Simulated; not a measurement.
# Where C_i (6-fold void) puts its levels in the gap of C (Fd-3m), part 2 of 2

Charge states of C_i (6-fold void) in C (Fd-3m), set against the band edges. Model: a cell of 128 host atoms with 1 C put in.

Place-levels on PBEsol runs: charge-transition levels and formation energies with image-charge correction and potential alignment at the atomic sites.

So far: The structure; What was run first; Placing the levels, PBEsol.

## 3. Placing the levels, PBEsol (continued)

Levels between the charges placed, in eV above the valence top:

```
        gap (eV)  (+2/+1)  (+1/0)  (0/−1)  (−1/−2)
PBEsol      4.02     0.00    0.85    3.23     4.02
```

Corrections by state:

```
charge  moment (μB)  image terms and alignment (eV)  band filling (eV)  ε used  over the lowest of its charge, as the program ranks them, band filling apart (eV)
    +2          0.0                           1.698             -0.729    5.87                                                                              0.000
    +1          1.0                           0.464                  -    5.87                                                                              0.000
     0          2.0                           0.000                  -       -                                                                              0.000
    −1          1.0                           0.245                  -    5.87                                                                              0.000
    −2          0.0                           1.153             -0.495    5.87                                                                              0.000
    +2          2.0                           1.360                  -    5.87                                                                              0.443
     0          0.0                           0.000                  -       -                                                                              0.215
```

The charged structures listed were also run neutral, and place-levels reads from each pair, by the potential or the spins, how wide the charge is by which they differ; that can be the carrier of either run.

```
charge  rms radius (Å)  spread where it is widest against the cell (Å)  wide from (Å)  reading
    +2             1.9                                            1.09           1.42   narrow
    +1             1.5                                            0.86           1.42   narrow
    −1             1.7                                            0.98           1.42   narrow
    −2             2.0                                            1.14           1.42   narrow
```

The neutral runs of these pairs need not share the spin of the lowest neutral state, and very wide values only mean spread over the cell.

From the program's caveats on the states, each cut to its opening words:

- charge +2, −2: it parts from the run that its charge is read beside by 2 carriers, of which the mean alone is read, by its potential at epsilon 5.87, taken for that of held [...]
- charge +2: a band-filling correction moves a carrier to the host's band edge, which changes its energy by -0.729 eV
- charge +2: the far atoms show a dipole or second moment of the defect's charge, for which the correction takes or leaves out 0.105 eV: further moments aren't read, and [...]
- charge −2: a band-filling correction moves a carrier to the host's band edge, which changes its energy by -0.495 eV
- charge −2: the far atoms show a dipole or second moment of the defect's charge, for which the correction takes or leaves out 0.157 eV: further moments aren't read, and [...]
- charge +2 (2 μB): it parts from the run at its places by a charge that spreads by about 1.8 Å along one vector (1.4 Å or more is wide), by its potential at epsilon 5.87, taken [...]
- charge +2 (2 μB): its moments are held at its close (magnetization.spin_locking), by a field of 0.575 eV a Bohr magneton, and its energy and levels are of the state that this [...]

Chemical potentials of the elements' reference phases, run alike. Formation energies (elemental references), with the Fermi level at the valence top and at the conduction bottom (gap 4.02 eV):

```
charge  at valence top (eV)  at conduction bottom (eV)  correction included (eV)
    +2                10.76                      18.80                      0.97
    +1                10.76                      14.78                      0.46
     0                11.61                      11.61                      0.00
    −1                14.85                      10.83                      0.24
    −2                18.86                      10.83                      0.66
```

| Fermi level (eV) | lowest formation energy (eV) |
| --- | --- |
| 0.00 | 10.76 |
| 0.36 | 11.12 |
| 0.73 | 11.49 |
| 1.09 | 11.61 |
| 1.46 | 11.61 |
| 1.82 | 11.61 |
| 2.19 | 11.61 |
| 2.56 | 11.61 |
| 2.92 | 11.61 |
| 3.29 | 11.56 |
| 3.65 | 11.19 |
| 4.02 | 10.83 |

## 4. Effect of the sampling

The relaxations' own energies give the levels at their sampling, for comparison.

The input, levels.relax_mesh.yaml:

```yaml
host:
  run: host.relax.run
states: [qm2.relax.run, qm1_M1.relax.run, q0.relax.run, qp1_M1.relax.run, qp2.relax.run, q0_M2.relax.run, qp2_M2.relax.run]
chemical_potentials:
  C:
    energy: -246.667945
    dataset: <sha256 of the dataset>
```

The run is started by

```console
dft place-levels levels.relax_mesh.yaml -- --threads 8 --pin off --max-ram 22609MiB
```

The program printed:

```text
(+2/+1) 0.035 eV beneath the valence edge (-0.742 eV without the band-filling correction), in the valence band
(+1/0) 0.692 eV above the valence edge, 3.317 eV under the conduction edge
(0/-1) 3.074 eV above the valence edge, 0.935 eV under the conduction edge
[...]
formation energy of charge +2: +10.684 eV with the Fermi level at the valence edge
formation energy of charge +1: +10.649 eV with the Fermi level at the valence edge
formation energy of charge 0: +11.341 eV with the Fermi level at the valence edge
formation energy of charge -1: +14.415 eV with the Fermi level at the valence edge
formation energy of charge -2: +18.424 eV with the Fermi level at the valence edge
  edges by pbesol, gap 4.009 eV; the host is sampled to repeats of 10.05 Å
[... the lines on each state left out ...]
```

Elapsed: 0.4 s, on 8 threads of Arm Neoverse V2, shared host.

Levels between neighbouring charges, in eV above the valence top:

```
                        gap (eV)  (+2/+1)  (+1/0)  (0/−1)  (−1/−2)
one point at (¼, ¼, ¼)      4.01    -0.03    0.69    3.07     4.01
  a 2×2×2 shifted mesh      4.02     0.00    0.85    3.23     4.02
```

Going from one point at (¼, ¼, ¼) to a 2×2×2 shifted mesh moves the levels that carry no band-filling term by up to 0.16 eV and formation energies against the elements by up to 0.44 eV; band-filling terms, which differ between samplings, are in these energies.

## 5. Results

| Item | Value |
| --- | --- |
| gap of the host | 4.02 eV (PBEsol) |
| level (plus 2/plus 1) | 0.00 eV above the valence top (-0.73 eV above the valence top without the band-filling term) |
| level (plus 1/0) | 0.85 eV above the valence top |
| level (0/minus 1) | 3.23 eV above the valence top |
| level (minus 1/minus 2) | 4.02 eV above the valence top, at the conduction bottom (4.51 eV above the valence top without the band-filling term) |
| lowest of the charges placed, just above the valence top (0.02 eV) | +1 |
| lowest of the charges placed, just below the conduction bottom (0.02 eV) | −1 |
| lowest formation energy at mid-gap of the charges run, elemental references | 11.61 eV |

Of the charges placed (−2, −1, 0, +1 and +2), the lowest changes at 0.85 eV (+1/0) and 3.23 eV (0/−1) above the valence top, in a gap of 4.02 eV. States placed: +2 at 0 μB and 2 μB; +1 at 1 μB; 0 at 2 μB and 0 μB; −1 at 1 μB; −2 at 0 μB. Other spin states or structures, where not listed, weren't placed. The program finds carriers beyond a band edge of the host and adds a band-filling term at charge −2 (-0.50 eV) and +2 (-0.73 eV); steps to such a charge show no bound level, and a defect level inside a band would be read the same way. Corrections reach 1.7 eV, so the cell is small for these charges and their levels are rough. At charge −2, −1, 0, +1 and +2 the atom put in ends up to 0.9 Å from its starting place, so the name tells the start alone and the levels can join different sites. Going from one point at (¼, ¼, ¼) to a 2×2×2 shifted mesh moves the levels that carry no band-filling term by up to 0.16 eV and formation energies against the elements by up to 0.44 eV; band-filling terms, which differ between samplings, are in these energies. Charge −2 ran without spin polarisation alone, with filled and empty levels under 1 eV apart; a triplet, if lower, would move its levels. Keep in mind: PBEsol makes the gap too small and tends to spread out bound carriers; force components of up to 0.48 eV/Å remain in a run at the final settings.

Computed beside measured:

```
                             quantity  measured           PBEsol
band gap (least gap of the host) (eV)      5.47  4.02 (-1.45 eV)
```

Measured values from pmc:11600692 (2024).

**Verdict.** The band gap is off by -1.45 eV: a clear miss. Local and semilocal functionals usually give gaps below the measured ones. Zero-point and thermal motion shift the measured gap.

[Logs are printed without paths, hosts, clocks, repeated set-up lines and the standing remarks that a program may print on its own settings, such as how far it seeks lower states.]

[Hosts, paths, dates, database ids (printed as entryN), source tags and the programs' standing remarks are cut or masked in the printed files.]

[Where a table of states has a column of steps, it counts the stored structures, which are thinned; the runs took as many ionic steps or more.]

[A defect's name tells the site on which it was built; relaxed atoms can leave that site.]

[For some hosts the program warned that the k-mesh of the response run may be too coarse for force constants and the static dielectric constant; such warnings are not shown here.]
